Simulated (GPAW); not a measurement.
# Quasiparticle gap of SrMg2Sb2 (P-3m1) in GPAW

Aim: the G0W0 gap of SrMg2Sb2 (P-3m1) on LDA, step by step.

Method: LDA and many-body steps on it, plane waves, in GPAW 26.7.0.

## Step 1: The starting structure

Symmetry: P-3m1, No. 164, trigonal system. Conventional cell: a = 4.700 Å, b = 4.700 Å, c = 7.830 Å, α = 90.00°, β = 90.00°, γ = 120.00°. Sr has 6 Sb at 3.38 Å nearest. Mg has 4 Sb at 2.86 to 2.91 Å nearest. Nearest to Sb lie 4 Mg at 2.86 to 2.91 Å and 3 Sr at 3.38 Å. Farther neighbours are not listed.

Coordinates:

```cif
data_structure
_symmetry_space_group_name_H-M 'P 1'
_symmetry_Int_Tables_number 1
_cell_length_a 4.7000
_cell_length_b 4.7000
_cell_length_c 7.8300
_cell_angle_alpha 90.000
_cell_angle_beta 90.000
_cell_angle_gamma 120.000
_cell_volume 149.79
loop_
_atom_site_label
_atom_site_type_symbol
_atom_site_fract_x
_atom_site_fract_y
_atom_site_fract_z
_atom_site_occupancy
Sr1 Sr 0.00000 0.00000 0.00000 1
Mg2 Mg 0.33333 0.66667 0.62860 1
Mg3 Mg 0.66667 0.33333 0.37140 1
Sb4 Sb 0.33333 0.66667 0.25710 1
Sb5 Sb 0.66667 0.33333 0.74290 1
```

The cell and positions come from the Crystallography Open Database and are kept as given unless a step says otherwise. Spin-orbit coupling is left out unless a step names it.

## Step 2: Ground state

This step: GPAW 26.7.0; DFT, LDA, plane waves, PAW.

The ground-state density comes first.

run.py reads:

```python
import json
import numpy as np
from gpaw.mpi import world
from ase import Atoms
from gpaw import GPAW, PW, FermiDirac

atoms = Atoms(['Sr', 'Mg', 'Mg', 'Sb', 'Sb'],
    cell=[[4.7000000000, 0.0000000000, 0.0000000000],
      [-2.3500000000, 4.0703193978, 0.0000000000],
      [0.0000000000, 0.0000000000, 7.8300000000]],
    scaled_positions=[[0.0000000000, 0.0000000000, 0.0000000000],
      [0.3333333333, 0.6666666667, 0.6286000000],
      [0.6666666667, 0.3333333333, 0.3714000000],
      [0.3333333333, 0.6666666667, 0.2571000000],
      [0.6666666667, 0.3333333333, 0.7429000000]],
    pbc=(True, True, True))
calc = GPAW(mode=PW(450),
    xc='LDA',
    kpts={'size': (6, 6, 4), 'gamma': True},
    occupations=FermiDirac(0.001),
    nbands=-8,
    convergence={'density': 1e-6, 'bands': -3},
    maxiter=100,
    txt='gs.txt')
atoms.calc = calc
res = {'energy': atoms.get_potential_energy()}
kpts = calc.get_ibz_k_points()
res['kpts'] = kpts
res['eigenvalues'] = [calc.get_eigenvalues(kpt=k) for k in range(len(kpts))]
res['n_electrons'] = calc.get_number_of_electrons()
calc.write('gs.gpw')

if world.rank == 0:
    with open('result.json', 'w') as f:
        json.dump(res, f, default=lambda x: x.tolist())
```

Started as:

```
mpirun -n 4 gpaw python run.py
```

Numbers of over 12 decimals in the logs are rounded to 6 here.

What it wrote:

```text
__  _  _
 | _ |_)|_||  |
 |__||  | ||/\| - 26.7.0

Input parameters:
  mode=PW(ecut=450.000000),
  convergence={'density': 1e-06, 'bands': -3},
  kpts=MonkhorstPack(size=(6, 6, 4), gamma=True),
  maxiter=100,
  nbands=-8,
  occupations=Occupations(name='fermi-dirac', width=0.001, fixmagmom=False),
  xc=XC(name='LDA')
  [... matrices ...]
Diagonalizing LCAO Hamiltonian
Converting LCAO to pw mode

              Sb
         Mg

         Sb   Mg

       Sr

Atoms  # Å, Bohr magnetons
|   | symbol |         x |        y |        z |    initial magnetic moments |
| 0 |     Sr |  0.000000 | 0.000000 | 0.000000 | ( 0.0000,  0.0000,  0.0000) |
| 1 |     Mg | -0.000000 | 2.713546 | 4.921938 | ( 0.0000,  0.0000,  0.0000) |
| 2 |     Mg |  2.350000 | 1.356773 | 2.908062 | ( 0.0000,  0.0000,  0.0000) |
| 3 |     Sb | -0.000000 | 2.713546 | 2.013093 | ( 0.0000,  0.0000,  0.0000) |
| 4 |     Sb |  2.350000 | 1.356773 | 5.816907 | ( 0.0000,  0.0000,  0.0000) |

Unit cell  # Å
| periodic |         x |        y |        z |  lengths |     angles |
|      yes |  4.700000 | 0.000000 | 0.000000 | 4.700000 |  90.000000 |
|      yes | -2.350000 | 4.070319 | 0.000000 | 4.700000 |  90.000000 |
|      yes |  0.000000 | 0.000000 | 7.830000 | 7.830000 | 120.000000 |

Number of symmetries: 12
Symmetry operations  # r_c * U_cc + t_c -> r_c
|    | kind |            matrix            |
|  0 |  σ   |  1, 1, 0,  0,-1, 0,  0, 0, 1 |
|  1 |  S6  |  1, 1, 0, -1, 0, 0,  0, 0,-1 |
|  2 |  E   |  1, 0, 0,  0, 1, 0,  0, 0, 1 |
|  3 |  C2  |  1, 0, 0, -1,-1, 0,  0, 0,-1 |
|  4 |  C2  |  0, 1, 0,  1, 0, 0,  0, 0,-1 |
|  5 |  C3  |  0, 1, 0, -1,-1, 0,  0, 0, 1 |
|  6 |  S6  |  0,-1, 0,  1, 1, 0,  0, 0,-1 |
|  7 |  σ   |  0,-1, 0, -1, 0, 0,  0, 0, 1 |
|  8 |  σ   | -1, 0, 0,  1, 1, 0,  0, 0, 1 |
|  9 |  i   | -1, 0, 0,  0,-1, 0,  0, 0,-1 |
| 10 |  C3  | -1,-1, 0,  1, 0, 0,  0, 0, 1 |
| 11 |  C2  | -1,-1, 0,  0, 1, 0,  0, 0,-1 |

BZ-sampling:
  Number of BZ points: 144
  Number of IBZ points: 24

  Monkhorst-Pack size: [6, 6, 4]
  Monkhorst-Pack shift: [0.083333, 0.083333, 0.125]

K-points  # in reciprocal-cell coordinates
|     |                                coordinates |     weight |
|   0 | (  0.00000000,   0.00000000,   0.00000000) | 0.00694444 |
|   1 | (  0.00000000,   0.00000000,   0.25000000) | 0.01388889 |
|   2 | (  0.00000000,   0.00000000,   0.50000000) | 0.00694444 |
|   3 | (  0.16666667,   0.00000000,  -0.25000000) | 0.04166667 |
|   4 | (  0.16666667,   0.00000000,   0.00000000) | 0.04166667 |
|   5 | (  0.16666667,   0.00000000,   0.25000000) | 0.04166667 |
|   6 | (  0.16666667,   0.00000000,   0.50000000) | 0.04166667 |
|   7 | (  0.33333333,  -0.16666667,   0.00000000) | 0.04166667 |
|   8 | (  0.33333333,  -0.16666667,   0.25000000) | 0.08333333 |
|   9 | (  0.33333333,  -0.16666667,   0.50000000) | 0.04166667 |
| ... |                                            |            |
|  23 | (  0.50000000,   0.50000000,   0.50000000) | 0.02083333 |

Plane wave coefficients: 3264
Cutoff: 450.000000 eV

Spin-components: 1 (collinear spins)
Bands:           38
Projectors:      27
Spin-degeneracy: 2
Datatype:        complex128

  Storage: CPU
  Wave functions: 47_234_304 bytes (11_808_576 per core)
  Projectors: 37_290_240 bytes (9_322_560 per core)
  [... matrices ...]
Parallelization:
  kpt:    4
  domain: 1
  band:   1

Density:
  Valence electrons: 60.0
  Components: 1
  Grid points: [24 24 40]
  Charge: 0.0  # |e|

Potential:
  Grid points: [24 24 40]

species:
  Sr:
    name:    Strontium
    Z:       38.0
    valence: 10
    core:    28
    charge:  0.0  # [|e|]
    compensation charges:
      type: gauss
      rc: 0.40  # [Å]
      lmax: 2
    cutoffs:
      filter: 2.39  # [Å]
      core: 1.85  # [Å]
    projectors
    | kind |    occ | energy [eV] | rcut [Å] |
    |   4s |  2.000 |     -40.901 |    1.291 |
    |   5s |  2.000 |      -3.641 |    1.291 |
    |   4p |  6.000 |     -22.864 |    1.291 |
    |    p |        |       4.348 |    1.291 |
    |    d |        |       0.000 |    1.254 |

    Using partial waves for Sr as LCAO basis

  Mg:
    name:    Magnesium
    Z:       12.0
    valence: 10
    core:    2
    charge:  0.0  # [|e|]
    compensation charges:
      type: gauss
      rc: 0.33  # [Å]
      lmax: 2
    cutoffs:
      filter: 1.86  # [Å]
      core: 0.54  # [Å]
    projectors
    | kind |    occ | energy [eV] | rcut [Å] |
    |   2s |  2.000 |     -79.291 |    1.090 |
    |   3s |  2.000 |      -4.782 |    1.090 |
    |   2p |  6.000 |     -46.725 |    1.085 |
    |   3p |  0.000 |      -1.374 |    1.085 |
    |    d |        |       0.000 |    1.037 |

    Using partial waves for Mg as LCAO basis

  Sb:
    name:    Antimony
    Z:       51.0
    valence: 15
    core:    36
    charge:  0.0  # [|e|]
    compensation charges:
      type: gauss
      rc: 0.36  # [Å]
      lmax: 2
    cutoffs:
      filter: 2.23  # [Å]
      core: 2.23  # [Å]
    projectors
    | kind |    occ | energy [eV] | rcut [Å] |
    |   5s |  2.000 |     -13.069 |    1.154 |
    |   5p |  3.000 |      -4.994 |    1.233 |
    |   4d | 10.000 |     -33.564 |    1.196 |
    |    s |        |      14.142 |    1.154 |
    |    p |        |      22.217 |    1.233 |
    |    d |        |      -6.353 |    1.196 |

    Using partial waves for Sb as LCAO basis

Reference energy: -449516.067709  # eV

eigensolver:
  PPCG
  Converge bands: -3
  niter=2

density mixing:
  MSR1-Mixer
  Pratt-step length: 0.05
  Maximum mixing coefficient: 0.75
  Old densities: 10
  SVD Regularization: 0.005
  Good broyden scale: 1.0
  Trust region scale: 1.0
  Backstep threshold: 4.0
  History deletion threshold: 6.0
  Fourier metric: weight=20.0, sigma=0.015

occupation numbers:
  Fermi-Dirac:
    width: 0.0010  # eV

poisson solver:
  ecut: 3600.000000  # eV

xc functional:
  name: None

Initialization done in: 1.515 s

convergence criteria:
- Maximum integral of absolute [dens]ity change: 1e-06 electrons / valence electron
- Maximum [total energy] change in last 3 cyles: 0.0005 eV / valence electron
- Maximum integral of absolute [eigenst]ate change: 4e-08 eV^2 / valence electron
maximum number of iterations: 100

SCF iterations
|iter     |     time |      energy | eigst |  dens |
|iter:   1|  |  -20.249304 | +1.25 |       |
|iter:   2|  |  -20.235337 | +0.51 | -1.31 |
|iter:   3|  |  -20.398144 | +0.03 | -1.35 |
|iter:   4|  |  -19.843067 | +0.18 | -1.54 |
|iter:   5|  |  -19.814766 | -0.61 | -1.89 |
|iter:   6|  |  -19.815452c| -1.11 | -2.33 |
|iter:   7|  |  -19.815500c| -1.36 | -3.02 |
|iter:   8|  |  -19.815504c| -1.57 | -3.80 |
|iter:   9|  |  -19.815504c| -1.80 | -4.43 |
|iter:  10|  |  -19.815504c| -1.97 | -5.10 |
|iter:  11|  |  -19.815504c| -1.79 | -5.68 |
|iter:  12|  |  -19.815504c| -1.91 | -6.47c|
|iter:  13|  |  -19.815504c| -2.03 | -6.88c|
|iter:  14|  |  -19.815504c| -2.31 | -7.51c|
|iter:  15|  |  -19.815504c| -2.56 | -8.08c|
|iter:  16|  |  -19.815504c| -2.73 | -8.55c|
|iter:  17|  |  -19.815504c| -2.95 | -9.34c|
|iter:  18|  |  -19.815504c| -3.11 | -9.71c|
|iter:  19|  |  -19.815504c| -3.35 |-10.23c|
|iter:  20|  |  -19.815504c| -3.55 |-10.57c|
|iter:  21|  |  -19.815504c| -3.71 |-11.23c|
|iter:  22|  |  -19.815504c| -3.84 |-11.58c|
|iter:  23|  |  -19.815504c| -3.97 |-12.31c|
|iter:  24|  |  -19.815504c| -4.09 |-12.69c|
|iter:  25|  |  -19.815504c| -4.21 |-13.28c|
|iter:  26|  |  -19.815504c| -4.31 |-13.47c|
|iter:  27|  |  -19.815504c| -4.42 |-13.74c|
|iter:  28|  |  -19.815504c| -4.52 |-13.91c|
[...]
|iter:  43|  |  -19.815504c| -5.56 |-15.42c|
|iter:  44|  |  -19.815504c| -5.81 |-15.33c|
|iter:  45|  |  -19.815504c| -5.72 |-15.37c|
|iter:  46|  |  -19.815504c| -6.39 |-15.36c|
|iter:  47|  |  -19.815504c| -6.95 |-15.67c|
|iter:  48|  |  -19.815504c| -7.89c|-15.39c|

Converged in 48 steps
SCF loop duration: 54.869 s (1.143 s/step)
Energy contributions relative to reference atoms: (reference = -449516.067709)
  [... matrices ...]
Energy contributions:
  Kinetic:          -4.021982
  Coulomb:           6.473853
  Zero:              0.142301
  External:          0.000000
  Xc:              -22.409676
  Entropy:          -0.000000
  Spinorbit:         0.000000
  ----------------------------
  Free energy:     -19.815504
  Extrapolated:    -19.815504

dipole moment: (-9.202718, -15.939575, -30.662674)  # |e|*Ang

Fermi level: 4.867
Eigenvalues  # (at kpt = [0.000, 0.000, 0.000])
| band index |      eig [eV] | occ [0-2] |
|          0 |       -71.060 |     2.000 |
|        ... |               |           |
|         22 |        -5.255 |     2.000 |
|         23 |        -4.329 |     2.000 |
|         24 |         0.411 |     2.000 |
|         25 |         3.261 |     2.000 |
|         26 |         3.261 |     2.000 |
|         27 |         4.233 |     2.000 |
|         28 |         4.234 |     2.000 |
|         29 |         4.234 |     2.000 |
|         30 |         5.769 |     0.000 |
|         31 |         5.822 |     0.000 |
|         32 |         6.658 |     0.000 |
|         33 |         7.124 |     0.000 |
|         34 |         7.124 |     0.000 |
|         35 |         7.583 |     0.000 |
|         36 |         8.201 |     0.000 |
|         37 |         8.201 |     0.000 |

Gap: 0.945 eV
Transition (v -> c):
  (s=0, k=0, n=29, [0.00, 0.00, 0.00]) -> (s=0, k=21, n=30, [0.50, 0.50, 0.00])
Direct/indirect transitions are different
Direct gap: 1.535 eV
Transition at: (s=0, k=0, n=29, [0.00, 0.00, 0.00])
# Writing to gs.gpw (mode='')
  [... matrices ...]
```

Run time: 58 s. Hardware: 4 MPI ranks of Arm Neoverse V1, shared host; peak memory 0.83 GiB; 3.9 min of CPU time.

Numbers from this step:

```
total energy               : -19.82 eV
gap                        : 0.9446 eV
k of the valence top       : 0, 0, 0
k of the conduction bottom : 0.5, 0.5, 0
least direct gap           : 1.535 eV
```

The gap is indirect, with the least direct gap 0.59 eV higher.

## Step 3: Empty states on the mesh, 3×3×2 mesh, 96 bands

The sums over transitions need many empty states on a uniform mesh; this step solves for them.

run.py reads:

```python
import json
import numpy as np
from gpaw.mpi import world
from gpaw import GPAW

calc = GPAW('gs.gpw').fixed_density(kpts={'size': (3, 3, 2), 'gamma': True},
    nbands=112,
    convergence={'bands': 96},
    txt='nscf.txt')
calc.write('full.gpw', mode='all')
res = {}
kpts = calc.get_ibz_k_points()
res['kpts'] = kpts
res['eigenvalues'] = [calc.get_eigenvalues(kpt=k) for k in range(len(kpts))]
res['n_electrons'] = calc.get_number_of_electrons()

if world.rank == 0:
    with open('result.json', 'w') as f:
        json.dump(res, f, default=lambda x: x.tolist())
```

Started as:

```
mpirun -n 4 gpaw python run.py
```

What it wrote:

```text
Diagonalizing LCAO Hamiltonian
Converting LCAO to pw mode
convergence criteria:
- Maximum integral of absolute [eigenst]ate change: 4e-08 eV^2 / valence electron
maximum number of iterations: 100

SCF iterations
|iter     |     time |      energy | eigst |  dens |
|iter:   1|  |             | +3.55 |       |
|iter:   2|  |             | +2.30 |       |
|iter:   3|  |             | +1.36 |       |
[...]
|iter:  15|  |             | -6.44 |       |
|iter:  16|  |             | -7.04 |       |
|iter:  17|  |             | -7.56c|       |
SCF steps: 17
  __  _  _
 | _ |_)|_||  |
 |__||  | ||/\| - 26.7.0

Input parameters:
  mode=PW(ecut=450.000000),
  convergence={'bands': 96},
  gpts=array([24, 24, 40]),
  kpts=MonkhorstPack(size=(3, 3, 2), gamma=True),
  maxiter=100,
  nbands=112,
  occupations=Occupations(name='fermi-dirac', width=0.001, fixmagmom=False),
  parallel={},
  xc=XC(name='LDA')
# Writing to full.gpw (mode='all')
  [... matrices ...]

timing:  # [seconds]
  Total: 0.055  # ━━━━━━━━━━━━━━━━━━━━━━━━━━━━━━━━━━━━━━━━━━━━━━━━━━━━━━━━━━━
```

It took 23 s on 4 MPI ranks; peak memory 0.79 GiB.

This step gave:

- gap: 1.225 eV
- k of the valence top: 0, 0, 0
- k of the conduction bottom: 0.3333, 0, 0
- least direct gap: 1.535 eV
- k points computed: 6
- lowest point of the top converged band, above the valence top: 27.36 eV

On this mesh the gap is 1.225 eV. The earlier step found 0.945 eV, so this mesh misses an edge.

(Part 1 of 2 ends here.)

[Paths, hosts, dates, memory and timing lines, banners, echoed tables and standing remarks are left out of the program output.]

[Logs are printed without paths, hosts, clocks, repeated set-up lines and the standing remarks that a program may print on its own settings, such as how far it seeks lower states.]

[Runs of the session that timed out or met a known fault of the program may be left out.]

[Hosts, paths, dates, database ids (printed as entryN), source tags and the programs' standing remarks are cut or masked in the printed files.]
